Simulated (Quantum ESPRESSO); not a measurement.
# GaP under biaxial strain, [001] free, part 2 of 3

How do the gap, the valleys and the masses of GaP change in a film strained to its substrate, grown along [001]? The cell was relaxed beforehand at this level; its volume lies 4.4 % under that of the starting entry.

Quantum ESPRESSO 7.5; DFT PBEsol, scalar-relativistic, plane waves, GBRV ultrasoft pseudopotentials.

So far, gap (eV): step 4 (band edges, strain +0 %) 0.687; step 6 (strain -0.005) 0.632; step 8 (strain 0.005) 0.739.

**9. Cell, strain -1 %**

The cell differs from the one that the last finished run ended in (a 6.711 → 6.730 Å, b 6.711 → 6.730 Å, c 6.711 → 6.730 Å, α 33.3 → 32.7°, β 33.3 → 32.7°, γ 33.3 → 32.7°).

Input file relax.in:

```
&control
   calculation = 'relax'
   prefix = 'x'
   outdir = './tmp'
   pseudo_dir = './pseudo'
   tprnfor = .true.
   tstress = .true.
   forc_conv_thr = 1.5d-04
   etot_conv_thr = 1.0d-06
   nstep = 40
/
&system
   ibrav = 0
   nat = 4
   ntyp = 2
   ecutwfc = 45.0
   ecutrho = 270.0
   occupations = 'smearing'
   smearing = 'gaussian'
   degauss = 0.001
/
&electrons
   conv_thr = 1.0d-10
   mixing_beta = 0.7
   electron_maxstep = 100
/
&ions
/
ATOMIC_SPECIES
 Ga     69.7230  Ga.upf
 P      30.9738  P.upf
CELL_PARAMETERS angstrom
     1.893672855    1.093312371    6.364919255
    -1.893672855    1.093312371    6.364919255
     0.000000000   -2.186625228    6.364919169
ATOMIC_POSITIONS crystal
 Ga     0.435780414   0.435780414   0.435780414
 Ga     0.564219586   0.564219586   0.564219586
 P      0.057834394   0.057834394   0.057834394
 P      0.942165606   0.942165606   0.942165606
K_POINTS automatic
 6 6 6 0 0 0
```

Launch:

```sh
$ OMP_NUM_THREADS=1 mpirun -n 4 pw.x -nk 4 -in relax.in > relax.out
```

Output:

```text
[banner, memory and clock lines left out]
Program PWSCF v.7.5

     Message from routine setup:
     using ibrav=0 with symmetry is DISCOURAGED, use correct ibrav instead

     G-vector sticks info

     bravais-lattice index     =            0
     lattice parameter (alat)  =      12.7179  a.u.
     unit-cell volume          =     533.5683 (a.u.)^3
     number of atoms/cell      =            4
     number of atomic types    =            2
[...]
(criteria: energy <  1.0E-06 Ry, force <  1.5E-04 Ry/Bohr)

     End of BFGS Geometry Optimization

     Final energy             =    -861.0226048469 Ry

     File ./tmp/x.bfgs deleted, as requested
Begin final coordinates

ATOMIC_POSITIONS (crystal)
[...]
P                0.0575601742        0.0575601742        0.0575601742
P                0.9424398258        0.9424398258        0.9424398258
End final coordinates

     XML data file, charge density, pseudopotentials, collected wavefunctions
[key lines of the parts left out:]
!    total energy              =    -861.02260485 Ry
the Fermi energy is     8.7376 ev
convergence has been achieved in   6 iterations
```

It took 1.9 min on 4 MPI ranks of Arm Neoverse V2, shared host; peak memory 0.17 GiB; 7.7 min of CPU time.

Step by step:

```tsv
step	energy less that of the first step (eV)	largest force (eV/Å)
1	0.0000	0.1431
2	-0.0010	0.0651
3	-0.0014	0.0086
4	-0.0014	0.0045
5	-0.0014	0.0012
```

With a free strain of +0.30 %, built into this cell, the stress on the free axis is gone.

**10. Band edges, strain -1 %**

Input file bands.in:

```
&control
  verbosity = 'high'
   calculation = 'bands'
   prefix = 'x'
   outdir = './tmp'
   pseudo_dir = './pseudo'
/
&system
  nbnd = 34
   ibrav = 0
   nat = 4
   ntyp = 2
   ecutwfc = 45.0
   ecutrho = 270.0
   occupations = 'smearing'
   smearing = 'gaussian'
   degauss = 0.001
/
&electrons
  diago_full_acc = .true.
  diago_thr_init = 1.0d-9
   conv_thr = 1.0d-10
   mixing_beta = 0.7
   electron_maxstep = 100
/
ATOMIC_SPECIES
 Ga     69.7230  Ga.upf
 P      30.9738  P.upf
CELL_PARAMETERS angstrom
     1.893672855    1.093312371    6.364919255
    -1.893672855    1.093312371    6.364919255
     0.000000000   -2.186625228    6.364919169
ATOMIC_POSITIONS crystal
 Ga     0.436056681   0.436056681   0.436056681
 Ga     0.563943319   0.563943319   0.563943319
 P      0.057560174   0.057560174   0.057560174
 P      0.942439826   0.942439826   0.942439826
K_POINTS crystal
 159
   0.000000000  0.500000000  0.500000000 1
   0.012055496  0.487944504  0.500000000 1
   0.006960243  0.506960243  0.486079511 1
   0.040520335  0.540520334  0.540520334 1
   0.013446158  0.496397112  0.490156728 1
   0.003602888  0.486553842  0.509843272 1
   0.037176726  0.520127680  0.528652203 1
  -0.020127680  0.462823274  0.471347797 1
      [... 151 more points cut here ...]
```

Launch:

```sh
$ OMP_NUM_THREADS=1 mpirun -n 4 pw.x -nk 4 -in bands.in > bands.out
```

Output:

```text
[banner, memory and clock lines left out]
Program PWSCF v.7.5

     Atomic positions and unit cell read from directory:
     ./tmp/x.save/

     Message from routine setup:
     using ibrav=0 with symmetry is DISCOURAGED, use correct ibrav instead

     G-vector sticks info

     bravais-lattice index     =            0
     lattice parameter (alat)  =      12.7179  a.u.
     unit-cell volume          =     533.5683 (a.u.)^3
     number of atoms/cell      =            4
     number of atomic types    =            2
     number of electrons       =        48.00
[...]
k =-0.8456-0.5130 0.3525 (  2725 PWs)   bands (ev):

[...]
18.6009  19.0157

          k =-0.8885-0.4701 0.3525 (  2725 PWs)   bands (ev):

[...]
18.6368  19.0307

          k =-0.8885-0.5130 0.3953 (  2728 PWs)   bands (ev):

[...]
18.6507  19.0955

     [... levels at further points cut ...]
          k = 0.0186-0.0186-0.0186 (  2759 PWs)   bands (ev):

[...]
-5.2531  -2.5030   0.7382   6.4870   6.5011   7.9357   8.3066   8.3223
     9.6123  10.0737  11.1060  11.9714  11.9897  12.6804  12.6891  16.4140
    16.7511  17.1541

     XML data file, pseudopotentials, collected wavefunctions
```

Wall time 1.8 min (4 MPI ranks); peak memory 0.17 GiB.

Principal masses from central differences at 0.008 and 0.03 1/Å; none where several bands meet, where no mass tensor could be fitted or where the gap at the point is too small for a parabola; 0.04 and 0.08 1/Å away from Γ, extrapolated to zero step, since the plane-wave count jumps with k. Band extrema:

```tsv
band	point	k1	k2	k3	valleys in the zone	degeneracy	E - E_VBM (eV)	direct gap there (eV)	m1 (m_e)	m2 (m_e)	m3 (m_e)	DOS mass of one valley (m_e)	conductivity mass (m_e)	non-parabolicity (1/eV)
conduction	F	0	0.5	0.5	3	1	0.573	1.271	0.163	0.359	0.377	0.28	0.259	-
conduction	Γ-T	-0.0788	-0.0788	-0.0788	2	1	1.266	1.283	0.154	0.154	4.76	0.483	0.227	-
valence	Γ	0	0	0	1	2	0	1.268	-	-	-	-	-	-
```

The gap is 0.573 eV, -114 meV against the first member of the series.

**11. Cell, strain +1 %**

The cell differs from the one that the last finished run ended in (a 6.730 → 6.705 Å, b 6.730 → 6.705 Å, c 6.730 → 6.705 Å, α 32.7 → 33.5°, β 32.7 → 33.5°, γ 32.7 → 33.5°).

relax.in, as its differences from that of step 9:

```diff
@@ -32,5 +32,5 @@
 CELL_PARAMETERS angstrom
-     1.893672855    1.093312371    6.364919255
-    -1.893672855    1.093312371    6.364919255
-     0.000000000   -2.186625228    6.364919169
+     1.931928872    1.115399489    6.322873581
+    -1.931928872    1.115399489    6.322873581
+     0.000000000   -2.230799475    6.322873496
 ATOMIC_POSITIONS crystal
```

Launch:

```sh
$ OMP_NUM_THREADS=1 mpirun -n 4 pw.x -nk 4 -in relax.in > relax.out
```

Output:

```text
[banner, memory and clock lines left out]
Program PWSCF v.7.5

     Message from routine setup:
     using ibrav=0 with symmetry is DISCOURAGED, use correct ibrav instead

     G-vector sticks info

     bravais-lattice index     =            0
     lattice parameter (alat)  =      12.6704  a.u.
     unit-cell volume          =     551.6759 (a.u.)^3
     number of atoms/cell      =            4
     number of atomic types    =            2
[...]
(criteria: energy <  1.0E-06 Ry, force <  1.5E-04 Ry/Bohr)

     End of BFGS Geometry Optimization

     Final energy             =    -861.0231139210 Ry

     File ./tmp/x.bfgs deleted, as requested
Begin final coordinates

ATOMIC_POSITIONS (crystal)
[...]
P                0.0581130585        0.0581130585        0.0581130585
P                0.9418869415        0.9418869415        0.9418869415
End final coordinates

     XML data file, charge density, pseudopotentials, collected wavefunctions
[key lines of the parts left out:]
!    total energy              =    -861.02311392 Ry
the Fermi energy is     7.9573 ev
convergence has been achieved in   6 iterations
```

The job ended after 1.9 min (4 MPI ranks; peak memory 0.17 GiB).

With a free strain of -0.36 %, built into this cell, the stress on the free axis is gone.

**12. Band edges, strain +1 %**

Input file bands.in:

```
&control
  verbosity = 'high'
   calculation = 'bands'
   prefix = 'x'
   outdir = './tmp'
   pseudo_dir = './pseudo'
/
&system
  nbnd = 34
   ibrav = 0
   nat = 4
   ntyp = 2
   ecutwfc = 45.0
   ecutrho = 270.0
   occupations = 'smearing'
   smearing = 'gaussian'
   degauss = 0.001
/
&electrons
  diago_full_acc = .true.
  diago_thr_init = 1.0d-9
   conv_thr = 1.0d-10
   mixing_beta = 0.7
   electron_maxstep = 100
/
ATOMIC_SPECIES
 Ga     69.7230  Ga.upf
 P      30.9738  P.upf
CELL_PARAMETERS angstrom
     1.931928872    1.115399489    6.322873581
    -1.931928872    1.115399489    6.322873581
     0.000000000   -2.230799475    6.322873496
ATOMIC_POSITIONS crystal
 Ga     0.435513837   0.435513837   0.435513837
 Ga     0.564486163   0.564486163   0.564486163
 P      0.058113058   0.058113058   0.058113058
 P      0.941886942   0.941886942   0.941886942
K_POINTS crystal
 159
   0.000000000  0.500000000  0.500000000 1
   0.012299041  0.487700959  0.500000000 1
   0.007100854  0.507100854  0.485798289 1
   0.040252663  0.540252663  0.540252663 1
   0.013717797  0.496324326  0.489957874 1
   0.003675674  0.486282203  0.510042126 1
   0.037159667  0.519766196  0.528462931 1
  -0.019766196  0.462840333  0.471537069 1
      [... 151 more points cut here ...]
```

Launch:

```sh
$ OMP_NUM_THREADS=1 mpirun -n 4 pw.x -nk 4 -in bands.in > bands.out
```

Output:

```text
[banner, memory and clock lines left out]
Program PWSCF v.7.5

     Atomic positions and unit cell read from directory:
     ./tmp/x.save/

     Message from routine setup:
     using ibrav=0 with symmetry is DISCOURAGED, use correct ibrav instead

     G-vector sticks info

     bravais-lattice index     =            0
     lattice parameter (alat)  =      12.6704  a.u.
     unit-cell volume          =     551.6759 (a.u.)^3
     number of atoms/cell      =            4
     number of atomic types    =            2
     number of electrons       =        48.00
[...]
k =-0.8250-0.5009 0.3535 (  2802 PWs)   bands (ev):

[...]
18.1759  18.4388

          k =-0.8676-0.4582 0.3535 (  2804 PWs)   bands (ev):

[...]
18.2593  18.4048

          k =-0.8676-0.5009 0.3962 (  2806 PWs)   bands (ev):

[...]
18.0789  18.5895

     [... levels at further points cut ...]
          k = 0.0185-0.0185-0.0185 (  2815 PWs)   bands (ev):

[...]
-5.4656  -2.6685   0.5253   5.9591   5.9734   7.6602   7.7849   7.8018
     8.8451   9.6212  10.5414  11.4129  11.4304  12.1221  12.1305  15.7764
    16.0870  16.6709

     XML data file, pseudopotentials, collected wavefunctions
```

Wall time 1.9 min (4 MPI ranks); peak memory 0.17 GiB; 7.6 min of CPU time.

Principal masses from central differences at 0.008 and 0.03 1/Å; none where several bands meet, where no mass tensor could be fitted or where the gap at the point is too small for a parabola; 0.04 and 0.08 1/Å away from Γ, extrapolated to zero step, since the plane-wave count jumps with k. Band extrema:

```tsv
band	point	k1	k2	k3	valleys in the zone	degeneracy	E - E_VBM (eV)	direct gap there (eV)	m1 (m_e)	m2 (m_e)	m3 (m_e)	DOS mass of one valley (m_e)	conductivity mass (m_e)	non-parabolicity (1/eV)
conduction	F	0	0.5	0.5	3	1	0.7878	1.245	0.191	0.307	0.44	0.296	0.279	-
conduction	Γ-T	-0.1329	-0.1329	-0.1329	2	1	1.003	1.05	0.149	0.149	2.88	0.4	0.218	-
valence	Γ	0	0	0	1	2	0	1.022	-	-	-	-	-	-
```

The gap is 0.788 eV, +101 meV against the first member of the series.

**13. Cell, strain -1.5 %**

The cell differs from the one that the last finished run ended in (a 6.705 → 6.737 Å, b 6.705 → 6.737 Å, c 6.705 → 6.737 Å, α 33.5 → 32.5°, β 33.5 → 32.5°, γ 33.5 → 32.5°).

relax.in, as its differences from that of step 11:

```diff
@@ -32,5 +32,5 @@
 CELL_PARAMETERS angstrom
-     1.931928872    1.115399489    6.322873581
-    -1.931928872    1.115399489    6.322873581
-     0.000000000   -2.230799475    6.322873496
+     1.884108851    1.087790591    6.376231226
+    -1.884108851    1.087790591    6.376231226
+     0.000000000   -2.175581666    6.376231140
 ATOMIC_POSITIONS crystal
```

Launch:

```sh
$ OMP_NUM_THREADS=1 mpirun -n 4 pw.x -nk 4 -in relax.in > relax.out
```

Output:

```text
[banner, memory and clock lines left out]
Program PWSCF v.7.5

     Message from routine setup:
     using ibrav=0 with symmetry is DISCOURAGED, use correct ibrav instead

     G-vector sticks info

     bravais-lattice index     =            0
     lattice parameter (alat)  =      12.7314  a.u.
     unit-cell volume          =     529.1311 (a.u.)^3
     number of atoms/cell      =            4
     number of atomic types    =            2
[...]
(criteria: energy <  1.0E-06 Ry, force <  1.5E-04 Ry/Bohr)

     End of BFGS Geometry Optimization

     Final energy             =    -861.0215701466 Ry

     File ./tmp/x.bfgs deleted, as requested
Begin final coordinates

ATOMIC_POSITIONS (crystal)
[...]
P                0.0574132850        0.0574132850        0.0574132850
P                0.9425867150        0.9425867150        0.9425867150
End final coordinates

     XML data file, charge density, pseudopotentials, collected wavefunctions
[key lines of the parts left out:]
!    total energy              =    -861.02157015 Ry
the Fermi energy is     8.8223 ev
convergence has been achieved in   6 iterations
```

Run time: 2 min. Hardware: 4 MPI ranks; peak memory 0.17 GiB; 7.9 min of CPU time.

With a free strain of +0.48 %, built into this cell, the stress on the free axis is gone.

**14. Band edges, strain -1.5 %**

Input file bands.in:

```
&control
  verbosity = 'high'
   calculation = 'bands'
   prefix = 'x'
   outdir = './tmp'
   pseudo_dir = './pseudo'
/
&system
  nbnd = 34
   ibrav = 0
   nat = 4
   ntyp = 2
   ecutwfc = 45.0
   ecutrho = 270.0
   occupations = 'smearing'
   smearing = 'gaussian'
   degauss = 0.001
/
&electrons
  diago_full_acc = .true.
  diago_thr_init = 1.0d-9
   conv_thr = 1.0d-10
   mixing_beta = 0.7
   electron_maxstep = 100
/
ATOMIC_SPECIES
 Ga     69.7230  Ga.upf
 P      30.9738  P.upf
CELL_PARAMETERS angstrom
     1.884108851    1.087790591    6.376231226
    -1.884108851    1.087790591    6.376231226
     0.000000000   -2.175581666    6.376231140
ATOMIC_POSITIONS crystal
 Ga     0.436206948   0.436206948   0.436206948
 Ga     0.563793052   0.563793052   0.563793052
 P      0.057413285   0.057413285   0.057413285
 P      0.942586715   0.942586715   0.942586715
K_POINTS crystal
 159
   0.000000000  0.500000000  0.500000000 1
   0.011994610  0.488005391  0.500000000 1
   0.006925090  0.506925090  0.486149817 1
   0.040592349  0.540592349  0.540592348 1
   0.013378248  0.496415308  0.490206442 1
   0.003584692  0.486621752  0.509793558 1
   0.037184595  0.520221655  0.528703125 1
  -0.020221655  0.462815405  0.471296875 1
      [... 151 more points cut here ...]
```

Launch:

```sh
$ OMP_NUM_THREADS=1 mpirun -n 4 pw.x -nk 4 -in bands.in > bands.out
```

Output:

```text
[banner, memory and clock lines left out]
Program PWSCF v.7.5

     Atomic positions and unit cell read from directory:
     ./tmp/x.save/

     Message from routine setup:
     using ibrav=0 with symmetry is DISCOURAGED, use correct ibrav instead

     G-vector sticks info

     bravais-lattice index     =            0
     lattice parameter (alat)  =      12.7314  a.u.
     unit-cell volume          =     529.1311 (a.u.)^3
     number of atoms/cell      =            4
     number of atomic types    =            2
     number of electrons       =        48.00
[...]
k =-0.8511-0.5161 0.3522 (  2696 PWs)   bands (ev):

[...]
18.6871  19.2050

          k =-0.8939-0.4732 0.3522 (  2697 PWs)   bands (ev):

[...]
18.7127  19.2244

          k =-0.8939-0.5161 0.3951 (  2694 PWs)   bands (ev):

[...]
18.7724  19.2676

     [... levels at further points cut ...]
          k = 0.0186-0.0186-0.0186 (  2731 PWs)   bands (ev):

[...]
-5.1986  -2.4604   0.7904   6.6254   6.6394   7.9967   8.4441   8.4595
     9.8145  10.1514  11.2883  12.1159  12.1344  12.8255  12.8342  16.5811
    16.9227  17.2794

     XML data file, pseudopotentials, collected wavefunctions
```

It took 1.8 min on 4 MPI ranks; peak memory 0.17 GiB; 7.3 min of CPU time.

Principal masses from central differences at 0.008 and 0.03 1/Å; none where several bands meet, where no mass tensor could be fitted or where the gap at the point is too small for a parabola; 0.04 and 0.08 1/Å away from Γ, extrapolated to zero step, since the plane-wave count jumps with k. Band extrema:

```tsv
band	point	k1	k2	k3	valleys in the zone	degeneracy	E - E_VBM (eV)	direct gap there (eV)	m1 (m_e)	m2 (m_e)	m3 (m_e)	DOS mass of one valley (m_e)	conductivity mass (m_e)	non-parabolicity (1/eV)
conduction	F	0	0.5	0.5	3	1	0.5102	1.276	0.157	0.353	0.396	0.28	0.256	-
conduction	Γ-T	-0.0631	-0.0631	-0.0631	2	1	1.332	1.343	0.155	0.155	5.78	0.518	0.23	-
valence	Γ	0	0	0	1	2	0	1.333	-	-	-	-	-	-
```

The gap is 0.510 eV, -177 meV against the first member of the series.

**15. Cell, strain +1.5 %**

The cell differs from the one that the last finished run ended in (a 6.737 → 6.699 Å, b 6.737 → 6.699 Å, c 6.737 → 6.699 Å, α 32.5 → 33.7°, β 32.5 → 33.7°, γ 32.5 → 33.7°).

relax.in, as its differences from that of step 13:

```diff
@@ -32,5 +32,5 @@
 CELL_PARAMETERS angstrom
-     1.884108851    1.087790591    6.376231226
-    -1.884108851    1.087790591    6.376231226
-     0.000000000   -2.175581666    6.376231140
+     1.941492877    1.120921269    6.312948134
+    -1.941492877    1.120921269    6.312948134
+     0.000000000   -2.241843036    6.312948049
 ATOMIC_POSITIONS crystal
```

Launch:

```sh
$ OMP_NUM_THREADS=1 mpirun -n 4 pw.x -nk 4 -in relax.in > relax.out
```

Output:

```text
[banner, memory and clock lines left out]
Program PWSCF v.7.5

     Message from routine setup:
     using ibrav=0 with symmetry is DISCOURAGED, use correct ibrav instead

     G-vector sticks info

     bravais-lattice index     =            0
     lattice parameter (alat)  =      12.6596  a.u.
     unit-cell volume          =     556.2769 (a.u.)^3
     number of atoms/cell      =            4
     number of atomic types    =            2
[...]
(criteria: energy <  1.0E-06 Ry, force <  1.5E-04 Ry/Bohr)

     End of BFGS Geometry Optimization

     Final energy             =    -861.0223851831 Ry

     File ./tmp/x.bfgs deleted, as requested
Begin final coordinates

ATOMIC_POSITIONS (crystal)
[...]
P                0.0582446333        0.0582446333        0.0582446333
P                0.9417553667        0.9417553667        0.9417553667
End final coordinates

     XML data file, charge density, pseudopotentials, collected wavefunctions
[key lines of the parts left out:]
!    total energy              =    -861.02238518 Ry
the Fermi energy is     7.8629 ev
convergence has been achieved in   6 iterations
```

Run time: 2 min. Hardware: 4 MPI ranks; peak memory 0.17 GiB; 8 min of CPU time.

With a free strain of -0.52 %, built into this cell, the stress on the free axis is gone.

[end of part 2 of 3]

[Launcher and loader lines and one remark on files are left out of these logs.]

[Logs are printed without paths, hosts, clocks, repeated set-up lines and the standing remarks that a program may print on its own settings, such as how far it seeks lower states.]

[Hosts, paths, dates, database ids (printed as entryN), source tags and the programs' standing remarks are cut or masked in the printed files.]
